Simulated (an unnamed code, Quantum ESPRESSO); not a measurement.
**ScAs (Fm-3m): functionals and potentials for phonons**

Aim: how far do the phonons of ScAs (Fm-3m) hang on the functional and the potentials?

Calculated with Quantum ESPRESSO 7.5; DFT LDA, scalar-relativistic, plane waves, JTH PAW pseudopotentials.

## (1) Starting point

The structure is cubic, space group Fm-3m (No. 225). The conventional cell has a = 5.464 Å, b = 5.464 Å, c = 5.464 Å, α = 90.00°, β = 90.00°, γ = 90.00°. Sc has 6 As at 2.73 Å nearest. Nearest to As lie 6 Sc at 2.73 Å. Farther neighbours are not listed.

## (2) A probe with smearing

A cheap run with smearing and empty bands tells whether the crystal has a gap, which decides between fixed occupations and smearing later on.

The input, probe.in:

```
&control
   calculation = 'scf'
   prefix = 'x'
   outdir = './tmp'
   pseudo_dir = './pseudo'
   tprnfor = .true.
   tstress = .true.
   verbosity = 'high'
/
&system
   ibrav = 0
   nat = 2
   ntyp = 2
   ecutwfc = 40.0
   ecutrho = 200.0
   occupations = 'smearing'
   smearing = 'gaussian'
   degauss = 0.01
/
&electrons
   conv_thr = 1.0d-07
   mixing_beta = 0.7
   electron_maxstep = 100
/
ATOMIC_SPECIES
 Sc     44.9559  Sc.upf
 As     74.9216  As.upf
CELL_PARAMETERS angstrom
    -2.732000000    0.000000000    2.732000000
     0.000000000    2.732000000    2.732000000
    -2.732000000    2.732000000    0.000000000
ATOMIC_POSITIONS crystal
 Sc     0.000000000   0.000000000   0.000000000
 As     0.500000000   0.500000000   0.500000000
K_POINTS automatic
 6 6 6 0 0 0
```

Command:

```sh
$ OMP_NUM_THREADS=1 mpirun -n 8 pw.x -nk 8 -in probe.in > probe.out
```

The program printed:

```text
[banners, grids, parts of the stress and lines that vanish by symmetry left out]
Program PWSCF v.7.5
     file Sc.upf: wavefunction(s)  4S 3P 0P 3D 0D renormalized
     file As.upf: wavefunction(s)  4S 0S 0P 3D 0D renormalized
[...]
kinetic-energy cutoff     =      40.0000  Ry
     charge density cutoff     =     200.0000  Ry
     scf convergence threshold =      1.0E-07
[...]
Exchange-correlation= SLA PW NOGX NOGC
                           (   1   4   0   0   0   0   0)
[...]
48 Sym. Ops., with inversion, found
[...]
(     0          1          0      )
                  (     0          0          1      )
[...]
(  0.0000000  1.0000000  0.0000000 )
                  ( -0.0000000 -0.0000000  1.0000000 )
[...]
(     1          0         -1      )
[...]
( -0.0000000 -1.0000000 -0.0000000 )
[...]
(     0          1         -1      )
                  (     0          1          0      )
[...]
( -1.0000000  0.0000000  0.0000000 )
                  (  0.0000000  1.0000000 -0.0000000 )
[...]
number of k points=    16  Gaussian smearing, width (Ry)=  0.0100
[...]
End of self-consistent calculation
[...]
the Fermi energy is    10.4767 ev
!    total energy              =    -504.44255602 Ry
[...]
convergence has been achieved in   8 iterations
[...]
atom    1 type  1   force =     0.00000000    0.00000000    0.00000000
     atom    2 type  2   force =     0.00000000    0.00000000    0.00000000
[...]
Total force =     0.000000     Total SCF correction =     0.000000
[...]
total   stress  (Ry/bohr**3)                   (kbar)     P=      -52.68
[...]
XML data file, charge density, pseudopotentials, collected wavefunctions

   JOB DONE.
```

Run time: 2.1 s. Hardware: 8 MPI ranks of Arm Neoverse V2, shared host; 16 s of CPU time.

This step gave:

```
volume per atom   : 20.39 Å³
pressure          : -5.268 GPa
gap on the k-mesh : 0 eV
```

No gap opens on this mesh, so smearing is kept; the start stands at -5.3 GPa.

## (3) Relaxation

Frequencies change by per cents with a per cent of volume, so the structure is first brought to rest at this level of theory.

The input, relax.in:

```
&control
   calculation = 'vc-relax'
   prefix = 'x'
   outdir = './tmp'
   pseudo_dir = './pseudo'
   tprnfor = .true.
   tstress = .true.
   forc_conv_thr = 2.0d-05
   etot_conv_thr = 1.0d-07
   nstep = 40
/
&system
   ibrav = 0
   nat = 2
   ntyp = 2
   ecutwfc = 40.0
   ecutrho = 200.0
   occupations = 'smearing'
   smearing = 'mv'
   degauss = 0.02
/
&electrons
   conv_thr = 1.0d-11
   mixing_beta = 0.7
   electron_maxstep = 100
/
&ions
/
&cell
   press_conv_thr = 0.1
/
ATOMIC_SPECIES
 Sc     44.9559  Sc.upf
 As     74.9216  As.upf
CELL_PARAMETERS angstrom
    -2.732000000    0.000000000    2.732000000
     0.000000000    2.732000000    2.732000000
    -2.732000000    2.732000000    0.000000000
ATOMIC_POSITIONS crystal
 Sc     0.000000000   0.000000000   0.000000000
 As     0.500000000   0.500000000   0.500000000
K_POINTS automatic
 10 10 10 0 0 0
```

Command:

```sh
$ OMP_NUM_THREADS=1 mpirun -n 8 pw.x -nk 8 -in relax.in > relax.out
```

The program printed:

```text
[banners, grids, parts of the stress and lines that vanish by symmetry left out]
[banner, memory and clock lines left out]
Program PWSCF v.7.5

[...]
kinetic-energy cutoff     =      40.0000  Ry
     charge density cutoff     =     200.0000  Ry
     scf convergence threshold =      1.0E-11
[...]
energy convergence thresh.=      1.0E-07
     force convergence thresh. =      2.0E-05
     press convergence thresh. =      1.0E-01
     Exchange-correlation= SLA PW NOGX NOGC
                           (   1   4   0   0   0   0   0)
[...]
48 Sym. Ops., with inversion, found
[...]
number of k points=    47  Marzari-Vanderbilt smearing, width (Ry)=  0.0200
[...]
End of self-consistent calculation
[...]
the Fermi energy is    10.7057 ev
!    total energy              =    -504.44290947 Ry
[...]
convergence has been achieved in  15 iterations
[...]
atom    1 type  1   force =     0.00000000    0.00000000   -0.00000000
     atom    2 type  2   force =    -0.00000000   -0.00000000    0.00000000
     Total force =     0.000000     Total SCF correction =     0.000000
[...]
total   stress  (Ry/bohr**3)                   (kbar)     P=      -52.91
[...]
number of bfgs steps    =   0
[...]
CELL_PARAMETERS (angstrom)
[...]
ATOMIC_POSITIONS (crystal)
Sc              -0.0000000000        0.0000000000        0.0000000000
As               0.5000000000        0.5000000000        0.5000000000
[...]
New effective cutoffs (rho, wfc):  203.22   40.72
[...]
End of self-consistent calculation
[...]
the Fermi energy is    11.0779 ev
!    total energy              =    -504.44501303 Ry
[...]
convergence has been achieved in  23 iterations
[...]
atom    1 type  1   force =     0.00000000    0.00000000    0.00000000
     atom    2 type  2   force =     0.00000000    0.00000000    0.00000000
     Total force =     0.000000     Total SCF correction =     0.000000
[...]
total   stress  (Ry/bohr**3)                   (kbar)     P=      -30.66
[...]
number of bfgs steps    =   1
[...]
CELL_PARAMETERS (angstrom)
[...]
ATOMIC_POSITIONS (crystal)
Sc              -0.0000000000        0.0000000000        0.0000000000
As               0.5000000000        0.5000000000        0.5000000000
[...]
New effective cutoffs (rho, wfc):  208.18   41.71
[...]
End of self-consistent calculation
[...]
the Fermi energy is    11.5878 ev
!    total energy              =    -504.44593719 Ry
[...]
convergence has been achieved in  28 iterations
[...]
atom    1 type  1   force =     0.00000000    0.00000000   -0.00000000
     atom    2 type  2   force =    -0.00000000   -0.00000000    0.00000000
     Total force =     0.000000     Total SCF correction =     0.000000
[...]
total   stress  (Ry/bohr**3)                   (kbar)     P=        3.13
[...]
number of bfgs steps    =   2
[...]
CELL_PARAMETERS (angstrom)
[...]
ATOMIC_POSITIONS (crystal)
[...]
New effective cutoffs (rho, wfc):  207.73   41.62
[...]
End of self-consistent calculation
[...]
the Fermi energy is    11.5407 ev
!    total energy              =    -504.44594578 Ry
[...]
convergence has been achieved in  20 iterations
[...]
atom    1 type  1   force =     0.00000000    0.00000000    0.00000000
     atom    2 type  2   force =    -0.00000000   -0.00000000   -0.00000000
     Total force =     0.000000     Total SCF correction =     0.000000
[...]
total   stress  (Ry/bohr**3)                   (kbar)     P=       -0.15
[...]
number of bfgs steps    =   3
[...]
CELL_PARAMETERS (angstrom)
[...]
ATOMIC_POSITIONS (crystal)
[...]
New effective cutoffs (rho, wfc):  207.75   41.63
[...]
End of self-consistent calculation
[...]
the Fermi energy is    11.5429 ev
!    total energy              =    -504.44594580 Ry
[...]
convergence has been achieved in  14 iterations
[...]
atom    1 type  1   force =    -0.00000000   -0.00000000   -0.00000000
     atom    2 type  2   force =     0.00000000    0.00000000    0.00000000
     Total force =     0.000000     Total SCF correction =     0.000000
[...]
total   stress  (Ry/bohr**3)                   (kbar)     P=        0.01
[...]
bfgs converged in   5 scf cycles and   4 bfgs steps
[...]
End of BFGS Geometry Optimization
     Final enthalpy           =    -504.4459458048 Ry
     File ./tmp/x.bfgs deleted, as requested
[...]
CELL_PARAMETERS (angstrom)
[...]
ATOMIC_POSITIONS (crystal)
Sc              -0.0000000000       -0.0000000000        0.0000000000
As               0.5000000000        0.5000000000        0.5000000000
[...]
Final scf calculation at the relaxed structure.
[...]
kinetic-energy cutoff     =      40.0000  Ry
     charge density cutoff     =     200.0000  Ry
     scf convergence threshold =      1.0E-13
[...]
press convergence thresh. =      1.0E-01
     Exchange-correlation= SLA PW NOGX NOGC
                           (   1   4   0   0   0   0   0)
[...]
48 Sym. Ops., with inversion, found
[...]
number of k points=    47  Marzari-Vanderbilt smearing, width (Ry)=  0.0200
[...]
c_bands:  1 eigenvalues not converged
     c_bands:  1 eigenvalues not converged
[...]
End of self-consistent calculation
[...]
the Fermi energy is    11.5430 ev
!    total energy              =    -504.44592913 Ry
[...]
convergence has been achieved in  11 iterations
[...]
atom    1 type  1   force =     0.00000000   -0.00000000    0.00000000
     atom    2 type  2   force =    -0.00000000   -0.00000000   -0.00000000
     Total force =     0.000000     Total SCF correction =     0.000000
[...]
total   stress  (Ry/bohr**3)                   (kbar)     P=       -0.08
[...]
XML data file, charge density, pseudopotentials, collected wavefunctions
```

Wall time 26 s (8 MPI ranks); 3.4 min of CPU time.

The steps of the relaxation:

```
step  energy less that of the first step (eV)  largest force (eV/Å)  pressure (GPa)  volume (Å³)
   1                                   0.0000                0.0000           -5.29        40.78
   2                                  -0.0286                0.0000           -3.07        39.69
   3                                  -0.0412                0.0000            0.31        38.28
   4                                  -0.0413                0.0000           -0.01        38.41
   5                                  -0.0413                0.0000            0.00        38.40
   6                                  -0.0411                0.0000           -0.01        38.40
```

```
conventional cell, symmetrised  before  after  change
                         a (Å)   5.464  5.356  -2.0 %
                         b (Å)   5.464  5.356  -2.0 %
                         c (Å)   5.464  5.356  -2.0 %
              volume (Å³/atom)   20.39  19.20  -5.8 %
```

Final coordinates:

```cif
data_structure
_symmetry_space_group_name_H-M 'P 1'
_symmetry_Int_Tables_number 1
_cell_length_a 3.7870
_cell_length_b 3.7870
_cell_length_c 3.7870
_cell_angle_alpha 60.000
_cell_angle_beta 60.000
_cell_angle_gamma 60.000
_cell_volume 38.40
loop_
_atom_site_label
_atom_site_type_symbol
_atom_site_fract_x
_atom_site_fract_y
_atom_site_fract_z
_atom_site_occupancy
Sc1 Sc 0.00000 0.00000 0.00000 1
As2 As 0.50000 0.50000 0.50000 1
```

The last row of the table of steps is pw.x's closing run on a basis chosen anew for the final cell, so its energy can jump.

This step gave:

* volume per atom: 19.20 Å³
* pressure: -0.008 GPa

The volume changes by -5.8 % from the cell with which this run began.

## (4) Self-consistent run for the response

Perturbation theory inherits every error of the wavefunctions, so the threshold is set near the limit of the arithmetic. Smearing stays on, as the first look found no gap above 0.3 eV.

The input, scf.in:

```
&control
   calculation = 'scf'
   prefix = 'x'
   outdir = './tmp'
   pseudo_dir = './pseudo'
   tprnfor = .true.
   tstress = .true.
/
&system
   ibrav = 0
   nat = 2
   ntyp = 2
   ecutwfc = 40.0
   ecutrho = 200.0
   occupations = 'smearing'
   smearing = 'mv'
   degauss = 0.02
/
&electrons
   conv_thr = 1.0d-12
   mixing_beta = 0.7
   electron_maxstep = 100
/
ATOMIC_SPECIES
 Sc     44.9559  Sc.upf
 As     74.9216  As.upf
CELL_PARAMETERS angstrom
    -2.677784454    0.000000000    2.677784454
     0.000000000    2.677784454    2.677784454
    -2.677784454    2.677784454    0.000000000
ATOMIC_POSITIONS crystal
 Sc     0.000000000   0.000000000   0.000000000
 As     0.500000000   0.500000000   0.500000000
K_POINTS automatic
 12 12 12 0 0 0
```

Command:

```sh
$ OMP_NUM_THREADS=1 mpirun -n 8 pw.x -nk 8 -in scf.in > scf.out
```

The program printed:

```text
[banners, grids, parts of the stress and lines that vanish by symmetry left out]
[banner, memory and clock lines left out]
Program PWSCF v.7.5

[...]
kinetic-energy cutoff     =      40.0000  Ry
     charge density cutoff     =     200.0000  Ry
     scf convergence threshold =      1.0E-12
[...]
Exchange-correlation= SLA PW NOGX NOGC
                           (   1   4   0   0   0   0   0)
[...]
48 Sym. Ops., with inversion, found
[...]
number of k points=    72  Marzari-Vanderbilt smearing, width (Ry)=  0.0200
[...]
End of self-consistent calculation
[...]
the Fermi energy is    11.5114 ev
!    total energy              =    -504.44581584 Ry
[...]
convergence has been achieved in  14 iterations
[...]
atom    1 type  1   force =     0.00000000    0.00000000   -0.00000000
     atom    2 type  2   force =    -0.00000000   -0.00000000    0.00000000
     Total force =     0.000000     Total SCF correction =     0.000000
[...]
total   stress  (Ry/bohr**3)                   (kbar)     P=        0.15
[...]
XML data file, charge density, pseudopotentials, collected wavefunctions
```

It took 5.9 s on 8 MPI ranks; 47 s of CPU time.

Numbers from this step:

| Item | Value |
| --- | --- |
| pressure | 0.015 GPa |

The cell stands at 0.015 GPa, close enough for phonons.

## (5) Linear response at Γ

At q = 0 one unit cell holds all displacements; symmetry groups them into irreducible representations that are solved one by one. With smeared occupations no response to a homogeneous field can be asked.

The input, ph.in:

```
phonons
&inputph
   prefix = 'x'
   outdir = './tmp'
   fildyn = 'g.dyn'
   tr2_ph = 1.0d-18
   alpha_mix(1) = 0.4
   nmix_ph = 8
/
0.000000000 0.000000000 0.000000000
```

Command:

```sh
$ OMP_NUM_THREADS=1 mpirun -n 8 ph.x -nk 8 -in ph.in > ph.out
```

The program printed:

```text
[banners, grids, parts of the stress and lines that vanish by symmetry left out]
[banner, memory and clock lines left out]
Program PHONON v.7.5

     ./tmp/x.save/

     file Sc.upf: wavefunction(s)  4S 3P 0P 3D 0D renormalized
     file As.upf: wavefunction(s)  4S 0S 0P 3D 0D renormalized

     IMPORTANT: XC functional enforced from input :
     Exchange-correlation= PW
                           (   1   4   0   0   0   0   0)
     Any further DFT definition will be discarded
     Please, verify this is what you really want

     G-vector sticks info

     Check: negative core charge=   -0.000008
     Reading collected, re-writing distributed wavefunctions in ./tmp/

     Number and degeneracy of irreps per q-point
       N         xq(1)         xq(2)         xq(3)   N irreps
       1   0.000000000   0.000000000   0.000000000       2
        3   3

     Calculation of q =    0.0000000   0.0000000   0.0000000

     phonons

     bravais-lattice index     =            0
     lattice parameter (alat)  =       7.1563  a.u.
     unit-cell volume          =     259.1513 (a.u.)^3
     number of atoms/cell      =            2
     number of atomic types    =            2
     kinetic-energy cut-off    =      40.0000  Ry
     charge density cut-off    =     200.0000  Ry
     convergence threshold     =      1.0E-18
     beta                      =       0.4000
     number of iterations used =            8
     Exchange-correlation= PW
                           (   1   4   0   0   0   0   0)

     celldm(1)=    7.15632  celldm(2)=    0.00000  celldm(3)=    0.00000
     celldm(4)=    0.00000  celldm(5)=    0.00000  celldm(6)=    0.00000

     crystal axes: (cart. coord. in units of alat)
               a(1) = ( -0.7071  0.0000  0.7071 )
               a(2) = (  0.0000  0.7071  0.7071 )
               a(3) = ( -0.7071  0.7071  0.0000 )

     reciprocal axes: (cart. coord. in units 2 pi/alat)
               b(1) = ( -0.7071 -0.7071  0.7071 )
               b(2) = (  0.7071  0.7071  0.7071 )
               b(3) = ( -0.7071  0.7071 -0.7071 )

     Atoms inside the unit cell:

     Cartesian axes

     site n.  atom      mass           positions (alat units)
        1  Sc     44.9559   tau(    1) = (    0.00000    0.00000    0.00000  )
        2  As     74.9216   tau(    2) = (   -0.70711    0.70711    0.70711  )

     Computing dynamical matrix for
                    q = (   0.0000000   0.0000000   0.0000000 )

     49 Sym.Ops. (with q -> -q+G )

     G cutoff =  259.4473  (  12339 G-vectors)     FFT grid: ( 36, 36, 36)
     G cutoff =  207.5579  (   8801 G-vectors)  smooth grid: ( 30, 30, 30)

     number of k points=    72  Marzari-Vanderbilt smearing, width (Ry)=  0.0200
                       cart. coord. in units 2pi/alat
        k(    1) = (   0.0000000   0.0000000   0.0000000), wk =   0.0011574
        k(    2) = (  -0.0589256   0.0589256  -0.0589256), wk =   0.0092593
        k(    3) = (  -0.1178511   0.1178511  -0.1178511), wk =   0.0092593
        [... further k-points left out ...]

     PseudoPot. # 1 for Sc read from file:
     ./pseudo/Sc.upf
     Pseudo is Projector augmented-wave + core cor, Zval = 11.0
     Shape of augmentation charge: BESSEL
     Using radial grid of 1021 points,  6 beta functions with:
                l(1) =   0
                l(2) =   0
                l(3) =   1
                l(4) =   1
                l(5) =   2
                l(6) =   2
     Q(r) pseudized with 0 coefficients

     PseudoPot. # 2 for As read from file:
     ./pseudo/As.upf
     Pseudo is Projector augmented-wave + core cor, Zval = 15.0
     Shape of augmentation charge: BESSEL
     Using radial grid of 1057 points,  6 beta functions with:
                l(1) =   0
                l(2) =   0
                l(3) =   1
                l(4) =   1
                l(5) =   2
                l(6) =   2
     Q(r) pseudized with 0 coefficients

     Mode symmetry, O_h (m-3m)  point group:

     Atomic displacements:
     There are    2 irreducible representations

     Representation     1      3 modes -  To be done

     Representation     2      3 modes -  To be done

     Alpha used in Ewald sum =   1.9000

     Representation #   1 modes #   1   2   3

     Self-consistent Calculation
      thresh= 1.000E-02 alpha_mix =  0.400 |ddv_scf|^2 =  6.730E-06
      thresh= 2.594E-04 alpha_mix =  0.400 |ddv_scf|^2 =  6.542E-07
      thresh= 8.089E-05 alpha_mix =  0.400 |ddv_scf|^2 =  2.323E-08
      thresh= 1.524E-05 alpha_mix =  0.400 |ddv_scf|^2 =  9.777E-10
      thresh= 3.127E-06 alpha_mix =  0.400 |ddv_scf|^2 =  8.006E-12
      thresh= 2.829E-07 alpha_mix =  0.400 |ddv_scf|^2 =  1.601E-12
      thresh= 1.265E-07 alpha_mix =  0.400 |ddv_scf|^2 =  2.982E-14
      thresh= 1.727E-08 alpha_mix =  0.400 |ddv_scf|^2 =  8.771E-17
      thresh= 9.365E-10 alpha_mix =  0.400 |ddv_scf|^2 =  2.412E-17
      thresh= 4.911E-10 alpha_mix =  0.400 |ddv_scf|^2 =  1.568E-20

     End of self-consistent calculation

     Convergence has been achieved

     Representation #   2 modes #   4   5   6

     Self-consistent Calculation
      thresh= 1.000E-02 alpha_mix =  0.400 |ddv_scf|^2 =  2.690E-06
      thresh= 1.640E-04 alpha_mix =  0.400 |ddv_scf|^2 =  1.513E-07
      thresh= 3.890E-05 alpha_mix =  0.400 |ddv_scf|^2 =  1.315E-09
      thresh= 3.626E-06 alpha_mix =  0.400 |ddv_scf|^2 =  3.233E-11
      thresh= 5.686E-07 alpha_mix =  0.400 |ddv_scf|^2 =  3.575E-12
      thresh= 1.891E-07 alpha_mix =  0.400 |ddv_scf|^2 =  5.297E-13
      thresh= 7.278E-08 alpha_mix =  0.400 |ddv_scf|^2 =  7.989E-15
      thresh= 8.938E-09 alpha_mix =  0.400 |ddv_scf|^2 =  1.086E-16
      thresh= 1.042E-09 alpha_mix =  0.400 |ddv_scf|^2 =  8.456E-19

     End of self-consistent calculation

     Convergence has been achieved

     Number of q in the star =    1
     List of q in the star:
          1   0.000000000   0.000000000   0.000000000

     Diagonalizing the dynamical matrix

     q = (    0.000000000   0.000000000   0.000000000 )

 **************************************************************************
     freq (    1) =      -0.039714 [THz] =      -1.324726 [cm-1]
     freq (    2) =      -0.039714 [THz] =      -1.324726 [cm-1]
     freq (    3) =      -0.039714 [THz] =      -1.324726 [cm-1]
     freq (    4) =       7.699842 [THz] =     256.839072 [cm-1]
     freq (    5) =       7.699842 [THz] =     256.839072 [cm-1]
     freq (    6) =       7.699842 [THz] =     256.839072 [cm-1]
 **************************************************************************

     Mode symmetry, O_h (m-3m)  point group:

     freq (   1-   3) =         -1.3  [cm-1]   --> T_1u G_15  G_4- I
     freq (   4-   6) =        256.8  [cm-1]   --> T_1u G_15  G_4- I
```

It took 78 s on 8 MPI ranks.

This step gave:

* largest acoustic frequency at the zone centre before the sum rule: -1.32 cm⁻¹
* highest optical zone-centre mode (no LO-TO term): 256.8 cm⁻¹
* lowest optical zone-centre mode: 256.8 cm⁻¹

The acoustic modes at Γ come out as far as 1.3 cm⁻¹ from zero, where they should vanish, a small numerical error.

[end of part 1 of 3]

[Host names and launcher messages were left out of these logs when they were recorded.]

[Logs are printed without paths, hosts, clocks, repeated set-up lines and the standing remarks that a program may print on its own settings, such as how far it seeks lower states.]

[Hosts, paths, dates, database ids (printed as entryN), source tags and the programs' standing remarks are cut or masked in the printed files.]
